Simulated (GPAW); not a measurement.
Planning a run of GPAW 26.7.0 on CsH (Pm-3m). The input:

```python
import json
import numpy as np
from gpaw.mpi import world
from gpaw.response.g0w0 import G0W0

gw = G0W0('full.gpw',
    filename='gw',
    kpts=[0, 4, 9],
    bands=(3, 7),
    ecut=75,
    nbands=82,
    integrate_gamma='WS',
    ppa=True,
    xc='rALDA',
    fxc_mode='GWG')
gw.calculate()
res = {mode: {k: v for k, v in r.items() if k != 'sigma_eskwn'}
       for mode, r in gw.all_results.items()}

if world.rank == 0:
    with open('result.json', 'w') as f:
        json.dump(res, f, default=lambda x: x.tolist())
```

```sh
mpirun -n 4 gpaw python run.py
```

The stored states that it reads are on a 4×4×4 mesh. The structure is cubic, space group Pm-3m (No. 221). Conventional cell: a = 3.818 Å, b = 3.818 Å, c = 3.818 Å, α = 90.00°, β = 90.00°, γ = 90.00°. Nearest to Cs lie 8 H at 3.31 Å. Nearest to H lie 8 Cs at 3.31 Å. Farther neighbours are not listed.

Q: How long will it take on 4 MPI ranks of Intel Xeon Platinum 8259CL at 2.50GHz (Skylake/Cascade Lake), shared host, and how much memory?

It took 1.7 min; on shared hardware allow 51 s to 3.4 min. Peak host memory was 2.4 GiB.

The screening grows as filled bands × empty bands × pairs of k points, times the square of the screening basis for the matrix.

[Paths, hosts, dates, memory and timing lines, banners, echoed tables and standing remarks are left out of the program output.]

[Logs are printed without paths, hosts, clocks, repeated set-up lines and the standing remarks that a program may print on its own settings, such as how far it seeks lower states.]

[Runs of the session that timed out or met a known fault of the program may be left out.]

[Hosts, paths, dates, database ids (printed as entryN), source tags and the programs' standing remarks are cut or masked in the printed files.]
